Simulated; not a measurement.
# MoP (P-6m2): coupling and resistivity by level of theory

How much do the functional and the lattice constant change phonon scattering in MoP (P-6m2)? The first relaxation steps of the session are not shown, so no cell shown is the starting entry, unless a step says so.

Program: an electronic-structure code. Level of theory: DFT PBE, scalar-relativistic, plane waves, PAW; PAW set soft_1, in the first sound run; inputs show where later runs differ. Results are calculated unless marked as measured.

Experimental background.

“Extremely high conductivity observed in the triple point topological metal MoP” (2019, pmc:6554310) reports for MoP, by specific heat (single crystal grown by chemical vapor transport): Sommerfeld coefficient γ (electronic specific heat coefficient) 2.37 mJ/(mol K²).

### Step 1. The cell after earlier relaxation steps

The structure is hexagonal, space group P-6m2 (No. 187). Conventional cell: a = 3.241 Å, b = 3.241 Å, c = 3.194 Å, α = 90.00°, β = 90.00°, γ = 120.00°. Nearest to Mo lie 6 P at 2.46 Å. Nearest to P lie 6 Mo at 2.46 Å. Farther neighbours are not listed.

### Step 2. Relaxing tightly for phonons

Phonons are second derivatives about the minimum, so the remaining forces must be small: the thresholds are tightened. Earlier relaxation steps are not shown.

Input file input.yaml:

```yaml
crystal:
  lattice:
    - [3.241448501, 0.0, 0.0]
    - [-1.6207242505, 2.8071767469, 0.0]
    - [0.0, 0.0, 3.1942583938]
  atoms:
    - { symbol: Mo, position: [0.0, 0.0, 0.0] }
    - { symbol: P, position: [0.3333333333, 0.6666666667, 0.5] }
kpoints:
  mp_grid: { grid: [12, 12, 10] }
hamiltonian:
  xc: pbe
  pseudopotentials: { kind: paw, paw: { folder: soft_1 } }
scf:
  occupations: { method: methfessel_paxton, width: 0.2 }
output:
  forces: true
  stress: true
  eigenvalues: true
relax:
  adjacent_minimum: "off"
  f_tol: 0.001
  max_steps: 60
  cell: { stress_tol: 0.01 }
```

Launch:

```console
dft run input.yaml --threads 16 --pin off --max-ram 92160MiB --backend cuda --events-out ev --progress --plain --runs-dir out --max-vram 78GiB
```

Numbers of over 12 decimals in the logs are rounded to 6 here.

Output:

```text
[the first part of the log is left out]
  E_hartree    = 362.531248
  E_xc         = -251.006438
  E_vxc        = -283.342105  (∫ρ·V_xc dr)
  E_paw        = -3770.275881  (= ΣΔE_a)
  E_vpaw       = -167.586399  (= ΣTr[D̂ρ^β])
  E_aug_tail   = 0.000050  (compensation charges beyond the density's cutoff)
  E_ewald      = -1712.776771
  E_smearing   = -0.000284  (= −TS)
  E_closure    = 0.000000  (closes the sum)
  Σ components = -5713.098817   (vs F -5713.098817, Δ=0.00e0)
--- Forces (eV/Å), atoms counted from 1 ---
  atom   1  Mo     0.00000000    -0.00000000     0.00000000
  atom   2  P      0.00000000    -0.00000000     0.00000000
  max |Σ_I F_I| component: 2.96e-16 eV/Å
--- Stress (GPa, compression-positive) ---
        0.009711       0.000000       0.000000
        0.000000       0.009711       0.000000
        0.000000       0.000000      -0.002118
  P = ⅓ Tr σ = 0.0058 GPa (0.058 kbar)
--- Band table (eV; the first three rows and the last of 114) ---
  k-point 0: bands = ["-44.2208", "-18.3589", "-18.1645", "-18.1645", "3.1414", "12.8836", "13.6948", "13.6948", "16.3138", "17.2540", "17.2540", "21.0532", "21.0532", "22.4567"]
  k-point 1: bands = ["-44.2189", "-18.3870", "-18.1620", "-18.1620", "3.3017", "12.6777", "13.7702", "13.7702", "16.2466", "16.8618", "16.8618", "21.3419", "21.3419", "22.5973"]
  k-point 2: bands = ["-44.2140", "-18.4597", "-18.1557", "-18.1557", "3.7598", "11.9511", "13.9733", "13.9733", "16.1200", "16.1200", "16.4220", "21.4311", "21.4311", "22.9678"]
  k-point 113: bands = ["-44.1682", "-18.5647", "-18.3633", "-18.3352", "6.2040", "10.1921", "11.3175", "13.7671", "15.7034", "18.5106", "20.1865", "21.1100", "21.2264", "21.8674"]
--- Relaxed structure (2 steps of the walk, 2 accepted, 1 SCFs on fresh bases) ---
  F+E_penalty+E_count = -5713.09881660 eV   max|allowed force component| = 9.252e-18 eV/Å   (the final SCF, on the basis selected at the relaxed cell)
  cell:  # Å, volume = 29.0622 Å³
    - [3.241241, 0.0, 0.0]
    - [-1.620620, 2.806997, 0.0]
    - [0.0, 0.0, 3.194301]
  atoms:
    - { symbol: Mo, position: [0, -3.700743415524895e-17, 0.0] }
    - { symbol: P, position: [0.333333, 0.666667, 0.500000] }
```

Wall time 2 s (1 × NVIDIA GB200 with 16 threads of Arm Neoverse V2, shared host); peak memory 1.1 GiB; 6.4 s of CPU time.

Little changed from the start: no atom moved by 0.005 Å and no cell edge by 0.1 %.

This step gave:

```yaml
pressure: 0.005768 GPa
volume_per_atom: 14.53 Å³/atom
metallic_on_mesh: yes
gap_on_the_k_mesh: 0 eV
```

The largest force is now zero by symmetry and the largest stress component 0.0097 GPa.

### Step 3. Relaxing tightly for phonons (LDA, PAW)

The cell is relaxed at this level, with tight thresholds.

This step: DFT LDA, scalar-relativistic, plane waves, PAW; PAW set soft_1.

input.yaml, as its differences from that of step 2:

```diff
@@ -11,4 +11,4 @@
 hamiltonian:
-  xc: pbe
-  pseudopotentials: { kind: paw, paw: { folder: soft_1 } }
+  xc: lda
+  pseudopotentials: { kind: paw, paw: { folder: soft_1 }, xc_functional: pbe }
 scf:
```

Output:

```text
[the first part of the log is left out]
  E_xc         = -250.644683
  E_vxc        = -284.860807  (∫ρ·V_xc dr)
  E_paw        = -3629.646209  (= ΣΔE_a)
  E_vpaw       = -171.933091  (= ΣTr[D̂ρ^β])
  E_aug_tail   = 0.000043  (compensation charges beyond the density's cutoff)
  E_ewald      = -1737.616982
  E_core_change = 0.590167  (= ΣΔE_core)
  E_smearing   = -0.000133  (= −TS)
  E_closure    = -0.000000  (closes the sum)
  Σ components = -5570.410198   (vs F -5570.410198, Δ=0.00e0)
[...]
--- Stress (GPa, compression-positive) ---
       -0.004167       0.000000      -0.000000
        0.000000      -0.004167      -0.000000
       -0.000000      -0.000000      -0.003841
  P = ⅓ Tr σ = -0.0041 GPa (-0.041 kbar)
--- Band table (eV; the first three rows and the last of 114) ---
[...]
--- Relaxed structure (5 steps of the walk, 5 accepted, 1 SCFs on fresh bases) ---
[...]
cell:  # Å, volume = 27.8399 Å³
    - [3.191523, 0.0, 0.0]
    - [-1.595762, 2.763940, 0.0]
    - [0.0, 0.0, 3.156025]
  atoms:
    - { symbol: Mo, position: [0, -3.7007434155248937e-17, 0.0] }
    - { symbol: P, position: [0.333333, 0.666667, 0.5] }
```

Run time: 3.3 s. Hardware: 1 × NVIDIA GB200 with 16 threads; peak memory 1.1 GiB.

The steps of the relaxation:

| step | energy less that of the first step (eV) | largest force component (eV/Å) | pressure (GPa) | volume (Å³) |
| --- | --- | --- | --- | --- |
| 1 | 0.0000 | 0.0000 | -9.71 | 29.07 |
| 2 | -0.0317 | 0.0000 | 3.56 | 27.40 |
| 3 | -0.0381 | 0.0000 | -0.07 | 27.87 |
| 4 | -0.0384 | 0.0000 | -0.03 | 27.84 |
| 5 | -0.0384 | 0.0000 | 0.00 | 27.84 |
| 6 | -0.0383 | 0.0000 | 0.00 | 27.84 |

The log counts 1 steps on a newly chosen plane-wave basis, not all of them marked here; energy and pressure can jump at such steps.

```
conventional cell, symmetrised  before  after  change
                         a (Å)   3.241  3.192  -1.5 %
                         b (Å)   3.241  3.192  -1.5 %
                         c (Å)   3.194  3.156  -1.2 %
              volume (Å³/atom)   14.53  13.92  -4.2 %
```

The relaxed structure:

```cif
data_structure
_symmetry_space_group_name_H-M 'P 1'
_symmetry_Int_Tables_number 1
_cell_length_a 3.1915
_cell_length_b 3.1915
_cell_length_c 3.1560
_cell_angle_alpha 90.000
_cell_angle_beta 90.000
_cell_angle_gamma 120.000
_cell_volume 27.84
loop_
_atom_site_label
_atom_site_type_symbol
_atom_site_fract_x
_atom_site_fract_y
_atom_site_fract_z
_atom_site_occupancy
Mo1 Mo 0.00000 0.00000 0.00000 1
P2 P 0.33333 0.66667 0.50000 1
```

Numbers from this step:

| Quantity | Value |
| --- | --- |
| pressure | -0.004058 GPa |
| volume per atom | 13.92 Å³/atom |

The largest force is now zero by symmetry and the largest stress component 0.0042 GPa, small enough for phonons.

### Step 4. Electron–phonon run: LDA at its own relaxed cell

The functional sets the lattice constant, the bands and the force constants.

Input file input.yaml:

```yaml
crystal:
  lattice:
    - [3.1915232229, 0.0, 0.0]
    - [-1.5957616114, 2.7639401878, 0.0]
    - [0.0, 0.0, 3.1560252863]
  atoms:
    - { symbol: Mo, position: [0.0, 0.0, 0.0] }
    - { symbol: P, position: [0.3333333333, 0.6666666667, 0.5] }
kpoints:
  mp_grid: { grid: [12, 12, 12] }
hamiltonian:
  xc: lda
  pseudopotentials: { kind: paw, paw: { folder: soft_1 }, xc_functional: pbe }
scf:
  occupations: { method: methfessel_paxton, width: 0.2 }
output:
  eigenvalues: true
phonons:
  method: dfpt
  qmesh: [6, 6, 4]
  temperatures: { t_max: 1000, t_step: 50 }
  qpath:
    path:
      - [[0.0, 0.0, 0.0], [0.5, 0.0, 0.0], [0.33333333, 0.33333333, 0.0], [0.0, 0.0, 0.0], [0.0, 0.0, 0.5], [0.5, 0.0, 0.5], [0.33333333, 0.33333333, 0.5], [0.0, 0.0, 0.5]]
      - [[0.5, 0.0, 0.5], [0.5, 0.0, 0.0]]
    npoints: 6
  electrical_resistivity:
    mesh: [24, 24, 16]
    temperatures: [20.0, 50.0, 80.0, 100.0, 150.0, 200.0, 273.0, 300.0, 400.0, 500.0, 600.0, 800.0]
  superconductivity: { mesh: [24, 24, 16], eliashberg_equations: false }
```

Output:

```text
[...]
Crystal: 2 atoms, lattice volume = 27.840 Å³
Basis set: ecut = 420 eV, 551 PW (Γ), exchange–correlation on 48×48×48 points (8 copies of the dense FFT grid, shifted against one another)
Bands: 14, of which v1, the nominal top of the filled ones, is band 10 counted from 1 (9 counted from 0)
Symmetry: 12 space group operations
k-points: 133 of 1728 (time reversal used)
[...]
SCF iter   1: F=—  HF=-5571.401784 eV  |F-HF|=—  |Δ(HF+E_count)|=         —  Δρ=9.64e-2  dr2=3.64e0  ethr=3.10e-3  ⟨swp⟩=5.1  Hψ=11171  notcnv=0
[...]
SCF iter   2: F=—  HF=-5570.844269 eV  |F-HF|=—  |Δ(HF+E_count)|=   5.58e-1  S|Δr|=    0.00e0  Δρ=6.46e-2  dr2=1.68e0  ethr=3.10e-3  ⟨swp⟩=2.0  Hψ=3515  notcnv=0
[...]
SCF iter   9: F=-5570.409638 eV  HF=-5570.409638 eV  |F-HF|=1.82e-12  |Δ(HF+E_count)|=  2.55e-11  S|Δr|=    0.00e0  Δρ=4.92e-8  dr2=6.59e-13  ethr=1.00e-12  ⟨swp⟩=5.6  Hψ=7653  notcnv=0
SCF 1 converged in 9 iterations: F = -5570.409638 eV  dr2 = 6.59e-13
[...]
phonons: the bands overlap, so this run is a metal and interpolates without the dipole-dipole term. If the crystal is really an insulator or semiconductor, its LO-TO splitting is missing
[...]
NSCF: frozen V_eff on 133 k-points, pencils in batches of 32, up to order 56
[...]
NSCF: frozen V_eff on 133 k-points
[...]
DFPT response loops at q = (0, 0, 0) (fractional): preconditioner auto → Kerker (q_TF=auto, 2.560 Å⁻¹) (partly filled bands, converged f_vac=0.000); β = 1.00, the filter's whole step (`scf.mixing.beta` (0.50) is not read by the response loops under this deck's `scf.mixing.preconditioner`; to damp them name `kerker` or `kerker_dos`, under which they read `scf.mixing.beta`, and type it under 1.00, their step now; both keys bind the ground state too); Anderson in place of MSR1; while a model of the screening serves, it and β = 1 on shorter waves in the place of filter and β
[...]
SCF 2 converged in 9 iterations: F = -5570.409638 eV  dr2 = 6.63e-13
[...]
SCF converged after 9 iterations
[...]
Hall coefficient in a weak field at 50 K (a third of the trace): -1.085e-10 m³/C (as a tensor it moves by 21.0 % between the two finest meshes); by each state's relaxation time: -1.383e-10 m³/C; by a constant relaxation time: -3.802e-11 m³/C
  mean free path at 80 K (of a tensor a third of its trace): 202 nm by what each carries, 161 by the Fermi surface alone
[...]
the resistivity times a path that all electrons share, by the Fermi surface of the deck's mesh alone (a third of the trace): 1.114e-15 Ω·m²
  not converged in the mesh (λ; λ_tr; the resistivity at 20 K by 17.62 %; the resistivity at 50 K by 17.10 %; the resistivity at 80 K by 28.23 %; the resistivity at 100 K by 30.06 %; the resistivity at 150 K by 29.90 %; the resistivity at 200 K by 28.90 %; the resistivity at 273 K by 27.95 %; the resistivity at 300 K by 27.71 %; the resistivity at 400 K by 27.13 %; the resistivity at 500 K by 26.67 %; the resistivity [...]
  vibrations of 144 cells: unjudged by the run; compare a larger repeat
  the changes of the potential over all sites missed a rigid shift's by 0.00 % (the site terms' by 0.05 %)
  at the force constants' own smearing the fine mesh and the k-points of their solves give squared frequencies that differ by 7.5 % of the larger at the most, at (0.3333, 0.3333, -0.5)
--- Superconductivity: potentials and phonons of a 6×6×4 supercell ---
  pairing by harmonic phonons, in the closed forms alone; spin fluctuations are left out, and so is spin–orbit coupling
           mesh         λ    ħω_log (meV)  μ* declared at (meV)
       24×24×16    0.2620          29.026               34.236
        12×12×8    0.2494          28.807               33.836
          6×6×4    0.2010          29.713               34.809
  λ by the species' shares of the modes' patterns: Mo 0.1636, P 0.0984
  transition temperature on the deck's mesh (K), isotropic and anisotropic, restricted to the Fermi surface (FSR) and over the full bandwidth (FBW), and the last with the density of states resolved in a narrower window:
        μ*   McMillan   Allen–Dynes      iso. FSR      iso. FBW    aniso. FSR    aniso. FBW  narrow window
      0.08      0.119         0.120             -             -             -             -              -
      0.10      0.034         0.035             -             -             -             -              -
      0.12      0.006         0.006             -             -             -             -              -
      0.13      0.002         0.002             -             -             -             -              -
      0.14      0.001         0.001             -             -             -             -              -
      0.16      0.000         0.000             -             -             -             -              -
      0.20      0.000         0.000             -             -             -             -              -
  not judged without the Eliashberg equations: between neighbouring meshes, the two finest first, λ moves by 4.79 % and 19.39 %
  vibrations of 144 cells: unjudged by the run; compare a larger repeat
[...]
```

Wall time 74 s (1 × NVIDIA GB200 with 16 threads); peak memory 7.7 GiB; 7.9 min of CPU time.

Reading the cycles: dr2 is the Hartree energy of the density residual (eV), the measure of convergence; HF is the Harris–Foulkes estimate of the energy, which meets the free energy F at convergence.

Numbers from this step:

| Property | Result |
| --- | --- |
| zero-point energy | 0.1099 eV/cell |
| share of imaginary modes in the plain interpolation between solved wavevectors | 0 |
| highest frequency, solved or plainly interpolated | 459.6 cm⁻¹ |
| Debye temperature (second moment) | 583 K |
| resistivity at 300 K | 9.929 μΩ cm, mean of the axes |
| coupling constant λ | 0.262 |
| density of states at the Fermi level | 0.3746 states/eV a spin and cell |
| log mean phonon energy ħω_log | 29.03 meV |
| transport coupling constant λ_tr | 0.3, 0.3, 0.3173 (xx, yy, zz) |
| Drude plasma energy | 5.32, 5.32, 6.192 eV (xx, yy, zz) |
| resistivity times mean free path | 12.28, 12.28, 8.864 × 10⁻¹⁶ Ω m² (xx, yy, zz) |
| second-moment phonon energy ħω₂ | 34.24 meV |
| coupling λ by branch | 0.089, 0.0552, 0.0356, 0.0253, 0.0201, 0.0368 (branches by rank of frequency) |

Solved on the 6×6×4 mesh alone; all other wavevectors are interpolated. The phonon branches at the labelled points (cm⁻¹):

| point | branch 1 | branch 2 | branch 3 | branch 4 | branch 5 | branch 6 |
| --- | --- | --- | --- | --- | --- | --- |
| Γ | 0 | 0 | 0 | 413 | 414 | 414 |
| halfway | 102 | 141 | 184 | 388 | 404 | 441 |
| M | 127 | 209 | 234 | 362 | 393 | 449 |
| halfway | 161 | 209 | 227 | 358 | 394 | 440 |
| K | 186 | 216 | 223 | 355 | 392 | 431 |
| halfway | 131 | 158 | 192 | 383 | 403 | 442 |
| Γ | 0 | 0 | 0 | 413 | 414 | 414 |
| halfway | 126 | 126 | 202 | 373 | 373 | 430 |
| A | 204 | 204 | 292 | 309 | 309 | 460 |
| halfway | 201 | 222 | 258 | 328 | 368 | 429 |
| L | 177 | 220 | 245 | 355 | 405 | 427 |
| halfway | 182 | 231 | 245 | 369 | 402 | 417 |
| H | 188 | 230 | 246 | 383 | 399 | 409 |
| halfway | 195 | 234 | 254 | 340 | 375 | 428 |
| A | 204 | 204 | 292 | 309 | 309 | 460 |
| jump to L | 177 | 220 | 245 | 355 | 405 | 427 |
| halfway | 172 | 190 | 260 | 372 | 386 | 422 |
| M | 127 | 209 | 234 | 362 | 393 | 449 |

The phonon branches as a text plot (rows in cm⁻¹):

```
    450 |   *******    ***        *****                 ***    **
    431 |  *       ****   **     *     ********      ***   * **
    412 |*****           ********           *********       *
    393 |  *****************    *         **   ******      *** **
    373 |     *        **        *      **     ****  *       ***
    354 |      ********           *    *   ****    ** **   **   *
    335 |                               ***          *  *
    316 |                          *****              *****
    297 |                           **                   **
    278 |                          *  *                 *
    259 |                         *    ****          ***   ***
    239 |      ****                        ***********        ***
    220 |     *    ******              ********  *    ***  *   *
    201 |      ****   *  *       *  *** **           *  *** * * *
    182 |   ***    ******          *      ***********      ***
    163 |              ***        *
    144 |   **    *       **    *                             *
    124 |  *  ****       *       *                             **
    105 |  ***            **
     86 |                 ***   *
     67 | **                   *
     48 | *                 *  *
     29 |
     10 |*                   **
         Γ      M    K        Γ      A      L    H       A|L    M
```

The Eliashberg function α²F has structure finer than the step of the table below, so its rows give means over 1 meV, whole bins alone (the curve runs from 0.221 to 56.3 meV). Peaks (meV: height): α²F 22.3: 0.358, 28.0: 0.176, 32.5: 0.0928, 48.8: 0.307, 51.9: 0.320; α²F tr 22.3: 0.511, 28.0: 0.234, 32.5: 0.113, 48.8: 0.398, 51.9: 0.368.

Table of Eliashberg function α²F by phonon energy; means over each step:

| phonon energy (meV) | α²F | α²F tr |
| --- | --- | --- |
| 2 | 3.6e-6 | 0 |
| 3 | 1.3e-4 | 0 |
| 4 | 3.6e-4 | 5.3e-5 |
| 5 | 5.8e-4 | 1.2e-4 |
| 6 | 9.2e-4 | 3.1e-4 |
| 7 | 0.00130 | 5.9e-4 |
| 8 | 0.00188 | 0.00109 |
| 9 | 0.00258 | 0.00175 |
| 10 | 0.00352 | 0.00263 |
| 11 | 0.00494 | 0.00409 |
| 12 | 0.00697 | 0.00622 |
| 13 | 0.00953 | 0.00886 |
| 14 | 0.0131 | 0.0125 |
| 15 | 0.0188 | 0.0183 |
| 16 | 0.0288 | 0.0286 |
| 17 | 0.0390 | 0.0397 |
| 18 | 0.0505 | 0.0538 |
| 19 | 0.0666 | 0.0750 |
| 20 | 0.0878 | 0.105 |
| 21 | 0.130 | 0.170 |
| 22 | 0.252 | 0.353 |
| 23 | 0.238 | 0.329 |
| 24 | 0.148 | 0.191 |
| 25 | 0.153 | 0.191 |
| 26 | 0.153 | 0.187 |
| 27 | 0.104 | 0.132 |
| 28 | 0.151 | 0.200 |
| 29 | 0.158 | 0.218 |
| 30 | 0.0781 | 0.102 |
| 31 | 0.0586 | 0.0705 |
| 32 | 0.0758 | 0.0917 |
| 33 | 0.0543 | 0.0678 |
| 34 | 0.00999 | 0.0113 |
| 35 | 0.00106 | 6.9e-4 |
| 36 | 0 | 0 |
| 37 | 0 | 0 |
| 38 | 4.5e-5 | 1.5e-5 |
| 39 | 8.7e-4 | 5.4e-4 |
| 40 | 0.00268 | 0.00192 |
| 41 | 0.00783 | 0.00494 |
| 42 | 0.0183 | 0.0137 |
| 43 | 0.0290 | 0.0268 |
| 44 | 0.0475 | 0.0482 |
| 45 | 0.105 | 0.110 |
| 46 | 0.143 | 0.142 |
| 47 | 0.166 | 0.164 |
| 48 | 0.195 | 0.218 |
| 49 | 0.230 | 0.277 |
| 50 | 0.112 | 0.112 |
| 51 | 0.141 | 0.152 |
| 52 | 0.272 | 0.307 |
| 53 | 0.226 | 0.212 |
| 54 | 0.196 | 0.127 |
| 55 | 0.127 | 0.0718 |

Resistivity, by row:

```
T (K)  ρ_xx (μΩ cm)     ρ_yy     ρ_zz  ρ by Ziman's lowest order, mean  ρ by relaxation times, mean  within 2 % of the coarser mesh
   20       4.63e-4  4.63e-4  7.64e-4                         0.001594                     0.001494                              no
   50         0.127    0.127   0.1003                           0.2136                       0.1277                              no
   80        0.7729   0.7729    0.535                           0.9983                       0.6928                              no
  100         1.481    1.481    1.005                            1.726                        1.292                              no
  150         3.728    3.728    2.557                            3.839                        3.195                              no
  200         6.169    6.169    4.334                            6.071                        5.301                              no
  273         9.674    9.674     6.96                            9.301                        8.362                              no
  300         10.94    10.94    7.914                            10.47                         9.47                              no
  400         15.48    15.48    11.37                            14.74                        13.46                              no
  500         19.89    19.89    14.74                            18.93                        17.35                              no
  600         24.21    24.21    18.09                            23.07                        21.18                              no
  800          32.7     32.7    24.82                            31.27                        28.74                              no
```

(Part 1 of 4 ends here.)

[Logs are printed without paths, hosts, clocks, repeated set-up lines and the standing remarks that a program may print on its own settings, such as how far it seeks lower states.]

[Hosts, paths, dates, database ids (printed as entryN), source tags and the programs' standing remarks are cut or masked in the printed files.]
